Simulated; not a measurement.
# The InAs/GaSb superlattice along [001]: levels across the interface, part 3 of 3

Wanted: how the levels line up in the InAs/GaSb superlattice along [001]. Spin–orbit coupling is left out of the bands unless a step names it.

DFT, LDA, plane-wave PAW, default files, scalar-relativistic.

So far. Step 2 (Layer-resolved bands, DOS and potential): The largest force component on a free atom is 0.006 eV/Å, so the atoms are at rest for these settings too.

### 3. An end member: InAs (continued)

From the Fermi level. The planar mean, electrostatic potential by z:

```
z (Å)  planar mean, electrostatic potential (eV)
 0.00                                      -4.24
 0.13                                      -4.14
 0.27                                      -3.85
 0.53                                      -2.87
 0.67                                      -2.44
 0.80                                      -2.02
 0.93                                      -1.52
 1.07                                     -0.977
 1.34                                     0.0159
 1.47                                      0.246
 1.60                                      0.167
 1.74                                     -0.194
 1.87                                     -0.707
 2.00                                      -1.25
 2.27                                      -2.24
 2.40                                      -2.65
 2.54                                      -3.12
 2.67                                      -3.63
 2.80                                      -4.02
 3.07                                      -4.22
 3.21                                      -4.02
 3.34                                      -3.63
 3.47                                      -3.12
 3.61                                      -2.65
 3.87                                      -1.78
 4.01                                      -1.25
 4.14                                     -0.707
 4.27                                     -0.194
 4.41                                      0.167
 4.54                                      0.246
 4.81                                     -0.441
 4.94                                     -0.977
 5.07                                      -1.52
 5.21                                      -2.02
 5.34                                      -2.44
 5.61                                      -3.38
 5.74                                      -3.85
 5.88                                      -4.14
```

Recipe: projected DOS times atomic cross section and asymmetry factor (linear light, 0° from the polarisation), occupied states only, Fermi edge at 300 K, a Lorentzian width of 0.1 eV growing by 0.08 eV per eV of binding energy, and a resolution of 0.15 eV. Curves are cut 10 eV under the photon energy, above any shell that the free atom's threshold puts out of reach, or at the lower edge of the window: 11.2 eV at 21.2 eV, 16.1 eV at 40.8 eV, 16.1 eV at 60 eV, 16.1 eV at 1486.7 eV and 16.1 eV at 5950 eV. Matrix elements of the solid and inelastic losses aren't modelled, nor non-dipole terms, which matter above 3 keV.

Share of each shell in the spectrum's area (%), by photon energy:

```
shell  21.2 eV  40.8 eV  60 eV  1486.7 eV  5950 eV
In 5s      0.0      0.4    0.3        2.0      9.2
In 5p     11.4      0.6    0.1        1.3      3.6
In 4d      0.0     95.2   98.7       85.6     59.4
As 4s      0.1      1.2    0.7        5.1     19.5
As 4p     88.5      2.6    0.2        6.1      8.4
```

The DOS rests on a finite mesh, so a small value at the Fermi level is uncertain. At the Fermi level the DOS is 0.01 states/eV a cell, a small value.

### 4. An end member: GaSb

System of this step: GaSb. The structure is tetragonal, space group I-4m2 (No. 119). Conventional cell: a = 4.268 Å, b = 4.268 Å, c = 6.059 Å, α = 90.00°, β = 90.00°, γ = 90.00°. Nearest to Ga lie 4 Sb at 2.62 Å. Nearest to Sb lie 4 Ga at 2.62 Å. Farther neighbours are not listed.

input.yaml

```yaml
crystal:
  lattice:
    - [4.2680965312, 0.0, 0.0]
    - [0.0, 4.2680965312, 0.0]
    - [0.0, 0.0, 6.0585848495]
  atoms:
    - { symbol: Ga, position: [0.0, 0.0, 0.0] }
    - { symbol: Sb, position: [0.5, 0.0, 0.25] }
    - { symbol: Ga, position: [0.5, 0.5, 0.5] }
    - { symbol: Sb, position: [0.0, 0.5, 0.75] }
kpoints:
  mp_grid: { grid: [8, 8, 6] }
scf:
  occupations: { method: fermi_dirac, width: 0.02 }
  n_extra_bands: 8
hamiltonian:
  xc: lda
  pseudopotentials: { kind: paw }
output:
  forces: true
  stress: true
  write_potential: true
  volumetric_format: []
  dos:
    projected: true
    de: 0.05
    e_range: [-30, 12]
    nscf_kmesh: { grid: [10, 10, 8] }
```

The run is started by

```bash
> dft run input.yaml --threads 2 --pin off --max-ram 8192MiB --backend cpu --events-out ev --progress --plain --runs-dir out
```

It took 20 s on 2 threads of Intel Xeon at 2.80GHz (Skylake/Cascade Lake), shared host; peak memory 0.51 GiB.

This step gave:

```
free energy                                    : -20086.1017 eV
energy at zero smearing                        : -20086.1016 eV
Fermi energy                                   : 7.927 eV
pressure                                       : 0.1332 GPa
gap on the k-mesh                              : 0.07646 eV
zero of energy                                 : valence-band maximum
share of occupied states in no projected shell : 0.0014 of the occupied states in the window
```

From the valence-band maximum. Planar mean, electrostatic potential against z:

```
z (Å)  planar mean, electrostatic potential (eV)
 0.00                                      -2.10
 0.13                                      -2.10
 0.27                                      -2.09
 0.54                                      -2.26
 0.67                                      -2.47
 0.81                                      -2.67
 0.94                                      -2.86
 1.08                                      -3.11
 1.35                                      -3.51
 1.48                                      -3.58
 1.62                                      -3.55
 1.75                                      -3.44
 1.88                                      -3.24
 2.02                                      -2.98
 2.29                                      -2.57
 2.42                                      -2.37
 2.56                                      -2.18
 2.69                                      -2.10
 2.83                                      -2.09
 3.10                                      -2.10
 3.23                                      -2.09
 3.37                                      -2.10
 3.50                                      -2.18
 3.64                                      -2.37
 3.90                                      -2.76
 4.04                                      -2.98
 4.17                                      -3.24
 4.31                                      -3.44
 4.44                                      -3.55
 4.58                                      -3.58
 4.85                                      -3.35
 4.98                                      -3.11
 5.12                                      -2.86
 5.25                                      -2.67
 5.39                                      -2.47
 5.65                                      -2.12
 5.79                                      -2.09
 5.92                                      -2.10
```

The spectra weight each projected shell by its atomic cross section (Dirac–Hartree–Slater) and angular factor, for linear light with the analyser at 30° from the polarisation. Broadening, on top of any smearing of the DOS itself: a Gaussian of 0.6 eV and a Lorentzian of 0.05 eV plus 0.05 times the binding energy (full widths), Fermi edge at 77 K. Curves are cut 10 eV under the photon energy, above any shell that the free atom's threshold puts out of reach, or at the lower edge of the window: 11.2 eV at 21.2 eV, 30 eV at 150 eV, 30 eV at 900 eV, 30 eV at 1486.7 eV and 30 eV at 8047.8 eV. Dipole terms alone, which is rough above 3 keV; no background, satellites or final-state effects.

How the area divides among the shells (%):

```
shell  21.2 eV  150 eV  900 eV  1486.7 eV  8047.8 eV
Ga 4s      0.3     0.7     1.1        1.7        9.3
Ga 4p     18.8     0.3     0.7        0.9        1.3
Ga 3d      0.0    95.9    36.6       25.2        5.6
Sb 5s      0.2     0.8     1.5        2.4       18.4
Sb 5p     80.7     0.5     2.2        3.5       13.6
Sb 4d      0.0     1.8    57.9       66.3       51.7
```

### 5. Outcome

In words: No offset is given: the route used here needs clear gaps, and this functional, which underestimates gaps, leaves none in the superlattice and InAs. A full set of core levels wasn't obtained in this session. At 21.2 eV the valence spectrum has its highest listed peaks within 10.8 eV at 1.8 eV (As 4p), 2.4 eV (As 4p) and 6.0 eV (As 4p). At 1486.7 eV the valence spectrum has its highest listed peaks within 13 eV at 1.8 eV (mixed, As 4p leading), 2.4 eV (mixed, As 4p leading), 6.0 eV (mixed, As 4p leading) and 10.6 eV (mixed, As 4s leading), and the deeper In 4d line at 14.7 eV is higher still (without the spin–orbit splitting that a measurement shows). The shell named is the one with most of the intensity, cross sections included, not always the one with most states there. The k-mesh shows a small opening between filled and empty bands, but along the path they come within 0.05 eV of each other or close in steeply between the sampled points, which is below what this mesh and smearing resolve, so no gap is quoted; energies count from the top of the filled bands on the mesh, a little under the Fermi level. Semilocal functionals put filled localised shells such as In 4d too near the top of the filled states. Spin–orbit coupling is left out, which matters for the heavy atoms here.

[Logs are printed without paths, hosts, clocks, repeated set-up lines and the standing remarks that a program may print on its own settings, such as how far it seeks lower states.]

[Hosts, paths, dates, database ids (printed as entryN), source tags and the programs' standing remarks are cut or masked in the printed files.]

[Maps of the electrostatic potential energy from the program leave out the sawtooth potential of an applied field or a dipole correction, so their vacuum need not be flat; work functions include it.]
